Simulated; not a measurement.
# ZrAs2 (Pnma): relaxing the cell for a phonon run

Aim: bring ZrAs2 (Pnma) to small forces and stress, as phonons need.

Main program and level: unnamed code; DFT PBEsol, scalar-relativistic, plane waves, PAW.

**Measured values to reproduce.**

For ZrAs2, orthorhombic PbCl2-type (bulk crystal), “Temperature and excitation energy dependence of Raman scattering in nodal line Dirac semimetal ZrAs2” (2024, arxiv:2404.17665) quotes earlier work: lattice constant a (a, Pnma setting) 6.8006 Å [literature value from cited work; measurement temperature not stated]; lattice constant b (b, Pnma setting) 3.6883 Å [literature value from cited work; measurement temperature not stated]; lattice constant c (c, Pnma setting) 9.0328 ± 0.0004 Å [literature value from cited work; measurement temperature not stated].

This is a report of a sequence of runs, with most program output left out.

## Step 1: Set-up

Symmetry: Pnma, No. 62, orthorhombic system. Conventional cell: a = 6.801 Å, b = 3.689 Å, c = 9.027 Å, α = 90.00°, β = 90.00°, γ = 90.00°. Nearest to Zr lie 9 As at 2.78 to 2.94 Å. Nearest to As lie 5 Zr at 2.78 to 2.94 Å and 2 As at 2.90 Å. Nearest to As lie 4 As at 2.59 to 2.90 Å and 4 Zr at 2.78 to 2.90 Å. Farther neighbours are not listed.

## Step 2: Probe on a coarse mesh

A quick single point on a coarse mesh tells whether the cell has a gap and how far it is from rest, which sets the k mesh and smearing that follow.

The input, input.yaml:

```yaml
crystal:
  lattice:
    - [6.801, 0.0, 0.0]
    - [0.0, 3.689, 0.0]
    - [0.0, 0.0, 9.027]
  atoms:
    - { symbol: Zr, position: [0.775, 0.75, 0.841] }
    - { symbol: Zr, position: [0.225, 0.25, 0.159] }
    - { symbol: Zr, position: [0.725, 0.25, 0.341] }
    - { symbol: Zr, position: [0.275, 0.75, 0.659] }
    - { symbol: As, position: [0.919, 0.75, 0.148] }
    - { symbol: As, position: [0.081, 0.25, 0.852] }
    - { symbol: As, position: [0.581, 0.25, 0.648] }
    - { symbol: As, position: [0.419, 0.75, 0.352] }
    - { symbol: As, position: [0.878, 0.75, 0.541] }
    - { symbol: As, position: [0.122, 0.25, 0.459] }
    - { symbol: As, position: [0.622, 0.25, 0.041] }
    - { symbol: As, position: [0.378, 0.75, 0.959] }
kpoints:
  mp_grid: { grid: [4, 6, 2] }
hamiltonian:
  xc: pbesol
scf:
  occupations: { method: gaussian, width: 0.1 }
output:
  forces: true
  stress: true
  eigenvalues: true
```

Started as:

```console
$ dft run input.yaml --threads 16 --pin off --max-ram 61440MiB --backend cuda --events-out ev --progress --plain --runs-dir out
```

Wall time 1.5 s (1 × NVIDIA GB200 with 16 threads of Arm Neoverse V2, shared host); peak memory 1.1 GiB.

Numbers from this step:

- pressure: -1.558 GPa
- volume per atom: 18.87 Å³
- gap on the k-mesh: 0 eV

The coarse mesh shows no gap and a pressure of -1.6 GPa.

## Step 3: Bringing the structure to rest

Harmonic phonons are second derivatives at a point where the forces vanish, and they are wanted at zero stress, so atoms and cell are relaxed first.

input.yaml, as its differences from that of step 2:

```diff
@@ -19,3 +19,3 @@
 kpoints:
-  mp_grid: { grid: [4, 6, 2] }
+  mp_grid: { grid: [4, 8, 4] }
 hamiltonian:
@@ -28 +28,6 @@
   eigenvalues: true
+relax:
+  adjacent_minimum: "off"
+  f_tol: 0.005
+  max_steps: 80
+  cell: { stress_tol: 0.05 }
```

Run time: 5.1 s. Hardware: 1 × NVIDIA GB200 with 16 threads; peak memory 1.2 GiB; 28 s of CPU time.

Relaxation path:

```
step  energy less that of the first step (eV)  largest force component (eV/Å)  pressure (GPa)  volume (Å³)
   1                                   0.0000                          0.3714           -1.63       226.48
   2                                   0.0894                          0.7051            3.25       217.89
   3                                  -0.0605                          0.0375           -0.15       223.46
   4                                  -0.0615                          0.0152            0.05       223.15
   5                                  -0.0617                          0.0029            0.01       223.20
  6*                                  -0.0611                          0.0029            0.00       223.20
```

Relaxation steps marked * repeat the geometry before them on a plane-wave basis chosen anew for their cell, so energy and pressure can jump there. Relaxation step 2 was tried and not accepted.

Forces are held to the 8 operations that the run works with; a distortion that breaks them can't arise in this run.

```
conventional cell, symmetrised  before  after  change
                         a (Å)   6.801  6.756  -0.7 %
                         b (Å)   3.689  3.669  -0.5 %
                         c (Å)   9.027  9.004  -0.3 %
              volume (Å³/atom)   18.87  18.60  -1.4 %
```

The atoms that moved most (Å, as changes of fractional coordinates times the final cell):

```
atom      dx     dy      dz  length
 Zr4  -0.026  0.000   0.032   0.042
 Zr1  -0.026  0.000  -0.032   0.042
 Zr2   0.026  0.000   0.032   0.042
 Zr3   0.026  0.000  -0.032   0.042
 As6   0.008  0.000   0.016   0.018
 As7   0.008  0.000  -0.016   0.018
 As8  -0.008  0.000   0.016   0.018
 As5  -0.008  0.000  -0.016   0.018
```

This step gave:

```
pressure        : 0.004531 GPa
volume per atom : 18.60 Å³
```

In this step the volume went from 18.87 to 18.60 Å³/atom.

## Step 4: Tight relaxation

Phonons need a cell at rest on their own settings, so the relaxation is repeated with tight tolerances on forces and stress on the k mesh and occupations of the first response run.

The input, input.yaml:

```yaml
crystal:
  lattice:
    - [6.7561888633, 0.0, 0.0]
    - [0.0, 3.669270289, 0.0]
    - [0.0, 0.0, 9.0036509829]
  atoms:
    - { symbol: Zr, position: [0.7711459825, 0.75, 0.8373971395] }
    - { symbol: Zr, position: [0.2288540175, 0.25, 0.1626028605] }
    - { symbol: Zr, position: [0.7288540175, 0.25, 0.3373971395] }
    - { symbol: Zr, position: [0.2711459825, 0.75, 0.6626028605] }
    - { symbol: As, position: [0.9178406759, 0.75, 0.1461972049] }
    - { symbol: As, position: [0.0821593241, 0.25, 0.8538027951] }
    - { symbol: As, position: [0.5821593241, 0.25, 0.6461972049] }
    - { symbol: As, position: [0.4178406759, 0.75, 0.3538027951] }
    - { symbol: As, position: [0.8791658827, 0.75, 0.5424624016] }
    - { symbol: As, position: [0.1208341173, 0.25, 0.4575375984] }
    - { symbol: As, position: [0.6208341173, 0.25, 0.0424624016] }
    - { symbol: As, position: [0.3791658827, 0.75, 0.9575375984] }
kpoints:
  mp_grid: { grid: [4, 8, 4] }
hamiltonian:
  xc: pbesol
scf:
  occupations: { method: methfessel_paxton, width: 0.15 }
output:
  forces: true
  stress: true
  eigenvalues: true
relax:
  adjacent_minimum: "off"
  f_tol: 0.001
  max_steps: 60
  cell: { stress_tol: 0.01 }
```

It took 4.8 s on 1 × NVIDIA GB200 with 16 threads; peak memory 1.2 GiB.

Little changed from the start: no atom moved by 0.005 Å and no cell edge by 0.1 %.

This step gave:

* pressure: -0.001614 GPa

The largest force component left is 0.73 meV/Å and the pressure is -0.002 GPa, within the tolerances set. The cell now holds 18.60 Å³/atom.

## Step 5: What came out

```json
{"space group after relaxation (within 0.01 Å)": "Pnma", "lattice constant a": "6.758 Å", "lattice constant b": "3.669 Å", "lattice constant c": "9.002 Å", "volume per atom": "18.6 Å³"}
```

In words: The largest force component left is 0.73 meV/Å and the pressure is -0.002 GPa, within the tolerances set. The cell now holds 18.60 Å³/atom. The relaxation keeps the symmetry of its start, so it says nothing on stability against lower symmetry.

Comparison with the measured values:

```
              quantity  measured     PBEsol, PAW
lattice constant a (Å)    6.8006  6.758 (-0.6 %)
lattice constant b (Å)    3.6883  3.669 (-0.5 %)
lattice constant c (Å)    9.0328  9.002 (-0.3 %)
```

Measured values from arxiv:2404.17665 (2024).

How well it matches: The lattice constant a is off by -0.6 %: good agreement. The lattice constant b is off by -0.5 %: good agreement. The lattice constant c is off by -0.3 %: good agreement. The grades are ours: good and fair within 0.7 and 1.5 % for the lattice constant a, 0.7 and 1.5 % for the lattice constant b and 0.8 and 2 % for the lattice constant c. For lattice constants the calculation has a static lattice, without zero-point motion or thermal expansion.

[Logs are printed without paths, hosts, clocks, repeated set-up lines and the standing remarks that a program may print on its own settings, such as how far it seeks lower states.]

[Hosts, paths, dates, database ids (printed as entryN), source tags and the programs' standing remarks are cut or masked in the printed files.]
